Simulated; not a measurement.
# Do the potentials matter for GW? AlN (P6_3mc) at Γ

Aim: G0W0 levels of AlN (P6_3mc) at Γ with PAW set soft_1, hard PAW, norm-conserving and all-electron data.

Method: G0W0 on PBE, plane waves, several kinds of atomic data.

The database entry behind the starting cell differs from later determinations by our own check (inner coordinate u about 0.002 short), so it need not match the best structure at ambient conditions.

## 1. The starting structure

The structure is hexagonal, space group P6_3mc (No. 186). The conventional cell has a = 3.113 Å, b = 3.113 Å, c = 4.981 Å, α = 90.00°, β = 90.00°, γ = 120.00°. Nearest to Al lie 4 N at 1.89 Å. N has 4 Al at 1.89 Å nearest. Farther neighbours and most contacts between anions are not listed.

The cell and positions come from the Crystallography Open Database and are kept as given unless a step says otherwise.

## 2. PAW set soft_1 data

Now the one-shot GW correction: screening in the RPA, then the self-energy of the levels asked for. This step takes PAW set soft_1 files.

This step: G0W0 on PBE, plane waves, PAW; PAW set soft_1.

input.yaml reads:

```yaml
crystal:
  lattice:
    - [3.113, 0.0, 0.0]
    - [-1.5565, 2.695937082, 0.0]
    - [0.0, 0.0, 4.981]
  atoms:
    - { symbol: Al, position: [0.3333333333, 0.6666666667, 0.0] }
    - { symbol: Al, position: [0.6666666667, 0.3333333333, 0.5] }
    - { symbol: "N", position: [0.3333333333, 0.6666666667, 0.38] }
    - { symbol: "N", position: [0.6666666667, 0.3333333333, 0.88] }
kpoints:
  mp_grid: { grid: [6, 6, 4] }
hamiltonian:
  xc: pbe
  pseudopotentials: { kind: paw, paw: { folder: soft_1 } }
scf:
  occupations: { method: fixed }
gw:
  n_empty_bands: 174
  ecut_chi: 150.0
  qp_bands: [v6, c3]
  qp_kpoints: [[0, 0, 0]]
  screening: { model: contour_deformation }
```

Started as:

```
> dft run input.yaml --threads 3 --pin off --max-ram 92160MiB --backend cuda --events-out ev --progress --plain --runs-dir out --devices 1 --max-vram 13GiB
```

Numbers of over 12 decimals in the logs are rounded to 6 here.

The log of the run:

```text
GPUs: using 1 of 1 available (devices: 1).
Engine: dft, x86_64-unknown-linux-gnu
Pseudopotentials: kind: paw
Pseudopotential: Al, paw, valence charge 3, recommended cutoff 420 eV (normal), soft_1/Al.paw
Pseudopotential: N, paw, valence charge 5, recommended cutoff 420 eV (normal), soft_1/N.paw
Functional definition: PBE
  parameter kappa = 0.804
  parameter beta = 0.066725
  exchange = pbe_x(kappa = kappa, mu = beta*pi^2/3)
  correlation = pbe_c(beta = beta)
device memory: the entry about to start is reckoned to put 0.5 GiB on a device that reports 53.2 GiB free (of which the cap on the GPU budget leaves the run 13.0 GiB)
GPU FFT provider: cuFFT
GPU libraries: cuBLAS 13.8.2, cuFFT 12.4.0, cuSOLVER 12.3.4
Crystal: 4 atoms, lattice volume = 41.803 Å³
Basis set: ecut = 420 eV, 809 PW (Γ)
Bands: 12, of which v1, the nominal top of the filled ones, is band 8 counted from 1 (7 counted from 0)
Symmetry: 12 space group operations
Space group: P63mc (ITA 186), of the structure as read, at distance tolerance 3.5e-5 Å
k-points: 21 of 144 (time reversal used)
Non-local potential: Al, projectors of the file, l = 0: 2, l = 1: 2, l = 2: 1
Non-local potential: N, projectors of the file, l = 0: 2, l = 1: 2, l = 2: 1
PAW form: soft (Blöchl's): semilocal exchange-correlation on the pseudo side does not see the compensation charge
PAW one-centre angular grid: Al, 110 points (default); XC on 64 Gauss nodes
PAW one-centre angular grid: N, 110 points (default); XC on 64 Gauss nodes
Initial density: superposition of atomic densities (chi_scale 0.1, normalization cell, long waves kept (reshape's long-wave potential 0.00 eV rms))
Initial wavefunctions: pseudopotential atomic-orbital guess
GPU buffer pool allocated for 20736 grid points (all kernels)
GPU transforms: local potential and band sums: pruned to the plane-wave sphere, on 24×24×36
Functional: x = pbe(κ = 0.804, μ = 0.219515), c = pbe(β = 0.066725)
SCF iter   1: F=—  HF=-1851.407366 eV  |F-HF|=—  |Δ(HF+E_count)|=         —  Δρ=1.39e-1  dr2=9.84e0  ethr=3.10e-3  ⟨swp⟩=4.8  Hψ=1366  notcnv=0  defer=10
preconditioner: auto → none  [insulator: Δε(μ)=5.473 eV  Ē_g=14.253 eV  n_scr=2 (ndim 8)  ℏωp=23.0 eV  f_vac=0.000  ε∞_Penn≈3.6]
SCF iter   2: F=—  HF=-1848.928367 eV  |F-HF|=—  |Δ(HF+E_count)|=    2.48e0  Δρ=7.66e-2  dr2=1.45e0  ethr=3.10e-3  ⟨swp⟩=3.0  Hψ=755  notcnv=0  defer=37
SCF iter   3: F=—  HF=-1848.520590 eV  |F-HF|=—  |Δ(HF+E_count)|=   4.08e-1  Δρ=2.33e-2  dr2=1.15e-1  ethr=3.10e-3  ⟨swp⟩=2.3  Hψ=614  notcnv=0  defer=38
SCF iter   4: F=—  HF=-1848.508347 eV  |F-HF|=—  |Δ(HF+E_count)|=   1.22e-2  Δρ=1.38e-3  dr2=3.99e-4  ethr=7.19e-4  ⟨swp⟩=2.0  Hψ=294  notcnv=0  defer=42
SCF iter   5: F=—  HF=-1848.508201 eV  |F-HF|=—  |Δ(HF+E_count)|=   1.47e-4  Δρ=3.70e-4  dr2=1.43e-5  ethr=2.49e-6  ⟨swp⟩=2.1  Hψ=402  notcnv=0  defer=42
SCF iter   6: F=—  HF=-1848.508205 eV  |F-HF|=—  |Δ(HF+E_count)|=   4.74e-6  Δρ=2.94e-5  dr2=2.35e-7  ethr=8.92e-8  ⟨swp⟩=2.0  Hψ=420  notcnv=0  defer=1
SCF iter   7: F=-1848.508205 eV  HF=-1848.508205 eV  |F-HF|=1.96e-9  |Δ(HF+E_count)|=   7.05e-8  Δρ=2.65e-6  dr2=1.58e-9  ethr=6.25e-10  ⟨swp⟩=4.1  Hψ=1133  notcnv=0
SCF 1 converged in 7 iterations: F = -1848.508205 eV  dr2 = 1.58e-9
[...]
device memory: the entry about to start is reckoned to put 0.5 GiB on a device that reports 53.2 GiB free (of which the cap on the GPU budget leaves the run 13.0 GiB)
NSCF: frozen V_eff on 21 k-points, pencils in batches of 32, up to order 48
[...]
device memory: the entry about to start is reckoned to put 3.2 GiB on a device that reports 53.2 GiB free (of which the cap on the GPU budget leaves the run 13.0 GiB)
NSCF: frozen V_eff on 21 k-points
G₀W₀ screening: q 1/21
[... further progress lines ...]
SCF converged after 7 iterations
Free energy (F): -1848.508205 eV
Harris-Foulkes:  -1848.508205 eV  (|F-HF|=1.96e-9)
Internal energy: -1848.508205 eV  (E = F + TS)
E sigma→0 (E₀):  -1848.508205 eV
Fermi energy:    7.112566 eV
--- Per-component energies (eV) ---
  E_band       = 30.290657
  E_kinetic    = 313.411637
  E_local      = -420.951055  (includes V_loc(G=0)·N_el)
  E_nonlocal   = 89.108486
  E_hartree    = 155.484674
  E_xc         = -198.151116
  E_vxc        = -214.040176  (∫ρ·V_xc dr)
  E_paw        = -1195.749342  (= ΣΔE_a)
  E_vpaw       = -48.209650  (= ΣTr[D̂ρ^β])
  E_aug_tail   = 0.001782  (compensation charges beyond the density's cutoff)
  E_ewald      = -591.663270
  E_smearing   = -0.000000  (= −TS)
  E_closure    = 0.000000  (closes the sum)
  Σ components = -1848.508205   (vs F -1848.508205, Δ=0.00e0)
--- Band table (eV; the first three rows and the last of 21) ---
  k-point 0: bands = [... 4 lower, 6.2847, 6.9331, 6.9331, 7.1126, 11.3260, 13.7812, 17.7273, 18.2821]
  k-point 1: bands = [... 4 lower, 6.3749, 6.3749, 6.8333, 6.8333, 12.2816, 13.8987, 17.3977, 18.2493]
  k-point 2: bands = [... 4 lower, 6.5992, 6.5992, 6.5992, 6.5992, 13.5800, 13.5800, 17.4644, 17.4644]
  k-point 20: bands = [... 4 lower, 3.2960, 3.2960, 6.3358, 6.3358, 14.5445, 14.5445, 14.9799, 14.9799]
--- G₀W₀: contour deformation, 6 samples at zero and on the imaginary axis and 2 off it, 144 q-points, 174 empty bands' worth ---
  eigenvalues of the whole cell's RPA ε∞ on this k-mesh (on a slab, of 1 + 4πα/V) = 4.2233, 4.2233, 4.3727; static W/v taken at q = 0 is 0.234416
  bands read: the sum over 182 bands ends inside a degenerate multiplet in 1 slot, whose members it reads at an even weight; the widest, k=0: bands 182 to 183 (counted from 1) at 1/2 each
    ik  band        ε_KS         Σx   Σc(E_QP)       V_xc       Z   E_QP_lin       E_QP  E_QP is
     0     3      1.1519   -19.7543     4.6378   -13.8577  0.7187    -0.1670    -0.1068  root
     0     4      6.2847   -21.7044     3.2773   -17.3902  0.7786     5.2369     5.2478  root
     0     5      6.2847   -21.7044     3.2773   -17.3902  0.7786     5.2369     5.2478  root
     0     6      6.9331   -21.7172     3.0898   -17.6723  0.7816     5.9696     5.9780  root
     0     7      6.9331   -21.7172     3.0898   -17.6723  0.7816     5.9696     5.9780  root
     0     8      7.1126   -21.7778     3.0398   -17.8132  0.7816     6.1800     6.1878  root
     0     9     11.3260    -9.8000    -3.9291   -14.4586  0.8165    12.0590    12.0555  root
     0    10     13.7812    -7.9362    -4.4430   -13.2051  0.8230    14.6123    14.6071  root
     0    11     17.7273    -8.1959    -5.8008   -15.0204  0.7562    18.7718    18.7510  root
```

Elapsed: 8 s, on 1 × NVIDIA H100 80GB HBM3 (shared by 6 runs) with 3 threads of AMD EPYC 7R13 (Zen 3), shared host; peak memory 1.1 GiB.

This step gave:

| Quantity | Value |
| --- | --- |
| bands summed | 182 |
| RPA ε∞ on this mesh (eigenvalues) | 4.223, 4.223, 4.373 |
| plane waves in the screening matrix | 159 |
| q-points in the mesh | 144 |
| least direct G0W0 gap on the computed points | 5.868 eV |

## 3. Hard PAW data

This step: G0W0 on PBE, plane waves, PAW.

input.yaml, as its differences from that of step 2:

```diff
@@ -14,3 +14,3 @@
   xc: pbe
-  pseudopotentials: { kind: paw, paw: { folder: soft_1 } }
+  pseudopotentials: { kind: paw, source: dft }
 scf:
```

The log of the run:

```text
GPUs: using 1 of 1 available (devices: 1).
[...]
GPU FFT provider: cuFFT
GPU libraries: cuBLAS 13.8.2, cuFFT 12.4.0, cuSOLVER 12.3.4
Crystal: 4 atoms, lattice volume = 41.803 Å³
Basis set: ecut = 900 eV, 2587 PW (Γ)
Bands: 20, of which v1, the nominal top of the filled ones, is band 16 counted from 1 (15 counted from 0)
[... 1 set-up line left out ...]
[...]
k-points: 21 of 144 (time reversal used)
[...]
GPU buffer pool allocated for 51200 grid points (all kernels)
[...]
SCF iter   1: F=—  HF=-5637.380532 eV  |F-HF|=—  |Δ(HF+E_count)|=         —  Δρ=1.21e-1  dr2=6.66e0  ethr=3.10e-3  ⟨swp⟩=5.1  Hψ=1956  notcnv=0  defer=40
[...]
SCF iter   7: F=-5635.650730 eV  HF=-5635.650730 eV  |F-HF|=5.19e-8  |Δ(HF+E_count)|=   6.38e-7  Δρ=1.48e-5  dr2=7.35e-8  ethr=3.13e-10  ⟨swp⟩=7.0  Hψ=2291  notcnv=0
SCF 1 converged in 7 iterations: F = -5635.650730 eV  dr2 = 7.35e-8
[...]
NSCF: frozen V_eff on 21 k-points, pencils in batches of 32, up to order 80
[...]
NSCF: frozen V_eff on 21 k-points
G₀W₀ screening: q 1/21
[... further progress lines ...]
SCF converged after 7 iterations
Free energy (F): -5635.650730 eV
[...]
Internal energy: -5635.650730 eV  (E = F + TS)
E sigma→0 (E₀):  -5635.650730 eV
Fermi energy:    8.746617 eV
[...]
--- Band table (eV; the first three rows and the last of 21) ---
  k-point 0: bands = [... 12 lower, 7.9159, 8.5679, 8.5679, 8.7466, 12.9675, 15.4100, 19.3597, 19.9123]
  k-point 1: bands = [... 12 lower, 8.0066, 8.0066, 8.4676, 8.4676, 13.9206, 15.5280, 19.0283, 19.8786]
  k-point 2: bands = [... 12 lower, 8.2324, 8.2324, 8.2324, 8.2324, 15.2144, 15.2144, 19.0868, 19.0868]
  k-point 20: bands = [... 12 lower, 4.9214, 4.9214, 7.9655, 7.9655, 16.1829, 16.1829, 16.6094, 16.6094]
[...]
0    11      2.7736   -19.8060     4.6198   -13.9103  0.7220     1.4374     1.4977  root
     0    12      7.9159   -21.7250     3.2694   -17.4200  0.7804     6.8696     6.8804  root
     0    13      7.9159   -21.7250     3.2694   -17.4200  0.7804     6.8696     6.8804  root
     0    14      8.5679   -21.7248     3.0782   -17.6925  0.7833     7.6054     7.6137  root
     0    15      8.5679   -21.7248     3.0782   -17.6925  0.7833     7.6054     7.6137  root
     0    16      8.7466   -21.7864     3.0284   -17.8336  0.7833     7.8146     7.8223  root
     0    17     12.9675    -9.7655    -3.9712   -14.4177  0.8181    13.6514    13.6484  root
     0    18     15.4100    -7.8902    -4.5257   -13.1710  0.8247    16.1693    16.1651  root
     0    19     19.3597    -8.1829    -5.8351   -15.0091  0.7584    20.3696    20.3507  root
```

Wall time 12 s (1 × NVIDIA H100 80GB HBM3 (shared by 6 runs) with 3 threads); peak memory 1.3 GiB; 20 s of CPU time.

Numbers from this step:

```yaml
bands_summed: 190
rpa_eps_infinity_on_this_mesh_eigenvalues: 4.260, 4.260, 4.408
plane_waves_in_the_screening_matrix: 159
q_points_in_the_mesh: 144
least_direct_g0w0_gap_on_the_computed_points: 5.826 eV
```

## 4. Norm-conserving data

This step: G0W0 on PBE, plane waves, norm-conserving pseudopotentials.

input.yaml, as its differences from that of step 3:

```diff
@@ -14,3 +14,3 @@
   xc: pbe
-  pseudopotentials: { kind: paw, source: dft }
+  pseudopotentials: { kind: nc }
 scf:
```

The log of the run:

```text
GPUs: using 1 of 1 available (devices: 1).
[...]
GPU FFT provider: cuFFT
GPU libraries: cuBLAS 13.8.2, cuFFT 12.4.0, cuSOLVER 12.3.4
Crystal: 4 atoms, lattice volume = 41.803 Å³
Basis set: ecut = 1240 eV, 4127 PW (Γ)
Bands: 12, of which v1, the nominal top of the filled ones, is band 8 counted from 1 (7 counted from 0)
[... 1 set-up line left out ...]
[...]
k-points: 21 of 144 (time reversal used)
[...]
0     6      6.9195   -21.7149     3.0819   -17.6853  0.7815     5.9636     5.9719  root
     0     7      6.9195   -21.7149     3.0819   -17.6853  0.7815     5.9636     5.9719  root
     0     8      7.0993   -21.7768     3.0330   -17.8259  0.7815     6.1737     6.1814  root
     0     9     11.3135    -9.7787    -3.9225   -14.4361  0.8164    12.0518    12.0483  root
     0    10     13.7466    -7.9221    -4.4408   -13.2043  0.8231    14.5934    14.5880  root
     0    11     17.7078    -8.1841    -5.8087   -15.0161  0.7560    18.7518    18.7310  root
[key lines of the parts left out:]
SCF converged after 6 iterations
Free energy (F): -929.124263 eV
Fermi energy:    7.099311 eV
```

It took 13 s on 1 × NVIDIA H100 80GB HBM3 (shared by 6 runs) with 3 threads; peak memory 1.3 GiB.

Numbers from this step:

```
bands summed                                 : 182
RPA ε∞ on this mesh (eigenvalues)            : 4.235, 4.235, 4.382
plane waves in the screening matrix          : 159
least direct G0W0 gap on the computed points : 5.867 eV
```

## 5. All-electron data

This step: G0W0 on PBE, plane waves, all-electron datasets made for the crystal.

input.yaml, as its differences from that of step 4:

```diff
@@ -14,3 +14,3 @@
   xc: pbe
-  pseudopotentials: { kind: nc }
+  pseudopotentials: { kind: all_electron }
 scf:
```

The log of the run:

```text
GPUs: using 1 of 1 available (devices: 1).
[...]
GPU FFT provider: cuFFT
GPU libraries: cuBLAS 13.8.2, cuFFT 12.4.0, cuSOLVER 12.3.4
Crystal: 4 atoms, lattice volume = 41.803 Å³
Basis set: ecut = 2640 eV, 12899 PW (Γ), exchange–correlation on 108×108×180 points (8 copies of the dense FFT grid, shifted against one another)
Bands: 24, of which v1, the nominal top of the filled ones, is band 20 counted from 1 (19 counted from 0)
[...]
0    18      8.7146   -21.7229     3.0687   -17.6902  0.7837     7.7422     7.7506  root
     0    19      8.7146   -21.7229     3.0687   -17.6902  0.7837     7.7422     7.7506  root
     0    20      8.8934   -21.7844     3.0190   -17.8313  0.7837     7.9515     7.9593  root
     0    21     13.1137    -9.7706    -3.9906   -14.4224  0.8186    13.7776    13.7748  root
     0    22     15.5565    -7.8955    -4.5579   -13.1749  0.8252    16.2819    16.2780  root
     0    23     19.5048    -8.1818    -5.8484   -15.0074  0.7588    20.5005    20.4820  root
[key lines of the parts left out:]
SCF converged after 8 iterations
Free energy (F): -16200.804432 eV
Fermi energy:    8.893386 eV
```

It took 30 s on 1 × NVIDIA H100 80GB HBM3 (shared by 6 runs) with 3 threads; peak memory 2.3 GiB; 52 s of CPU time.

This step gave:

```yaml
bands_summed: 194
rpa_eps_infinity_on_this_mesh_eigenvalues: 4.269, 4.269, 4.417
plane_waves_in_the_screening_matrix: 159
least_direct_g0w0_gap_on_the_computed_points: 5.815 eV
```

## 6. The levels at Γ

PBE levels at Γ, in eV from the top filled level at Γ, which need not be the valence top:

| band | PAW set soft_1 | hard PAW | norm-conserving | all-electron |
| --- | --- | --- | --- | --- |
| v6 | -5.961 | -5.973 | -5.980 | -5.973 |
| v5 | -0.828 | -0.831 | -0.833 | -0.831 |
| v4 | -0.828 | -0.831 | -0.833 | -0.831 |
| v3 | -0.179 | -0.179 | -0.180 | -0.179 |
| v2 | -0.179 | -0.179 | -0.180 | -0.179 |
| v1 | 0.000 | 0.000 | 0.000 | 0.000 |
| c1 | 4.213 | 4.221 | 4.214 | 4.220 |
| c2 | 6.669 | 6.663 | 6.647 | 6.663 |
| c3 | 10.615 | 10.613 | 10.608 | 10.611 |

G0W0 levels at Γ, in eV from the top filled level at Γ, which need not be the valence top:

```csv
band,PAW set soft_1,hard PAW,norm-conserving,all-electron
v6,-6.295,-6.325,-6.307,-6.320
v5,-0.940,-0.942,-0.945,-0.942
v4,-0.940,-0.942,-0.945,-0.942
v3,-0.210,-0.209,-0.210,-0.209
v2,-0.210,-0.209,-0.210,-0.209
v1,0.000,0.000,0.000,0.000
c1,5.868,5.826,5.867,5.816
c2,8.419,8.343,8.407,8.319
c3,12.563,12.528,12.550,12.523
```

Times are wall times on 1 × NVIDIA H100 80GB HBM3 (shared by 6 runs) with 3 threads of AMD EPYC 7R13 (Zen 3), shared host, good to a factor of about two.

```csv
data,cutoff (eV),plane waves,electrons,time,host memory (GiB)
PAW set soft_1,420,809,16.0,8 s,1.1
hard PAW,900,2587,32.0,12 s,1.3
norm-conserving,1240,4127,16.0,13 s,1.3
all-electron,2640,12899,40.0,30 s,2.3
```

## 7. Outcome

```yaml
paw_set_soft_1: direct gap at Γ 5.87 eV (start 4.21 eV)
hard_paw: direct gap at Γ 5.83 eV (start 4.22 eV)
norm_conserving: direct gap at Γ 5.87 eV (start 4.21 eV)
all_electron: direct gap at Γ 5.82 eV (start 4.22 eV)
settings: 6×6×4 mesh, 174 empty bands, screening to 150 eV
```

Against the all-electron run, the direct G0W0 gap at Γ differs by +0.05 eV (PAW set soft_1), +0.01 eV (hard PAW) and +0.05 eV (norm-conserving), and the starting gap by −0.01, +0.001 and −0.01 eV. The largest difference in any level is +0.10 eV, for c2 on PAW set soft_1 data. All runs share mesh, empty bands and screening cutoff, which are modest; harder data converge more slowly in bands, so part of the differences is basis error.

[Paths, hosts, dates, memory and timing lines, banners, echoed tables and standing remarks are left out of the program output.]

[Logs are printed without paths, hosts, clocks, repeated set-up lines and the standing remarks that a program may print on its own settings, such as how far it seeks lower states.]

[Runs of the session that timed out or met a known fault of the program may be left out.]

[Cells called generated may have been cut or substituted from an entry of the Crystallography Open Database or the Materials Project.]

[Hosts, paths, dates, database ids (printed as entryN), source tags and the programs' standing remarks are cut or masked in the printed files.]
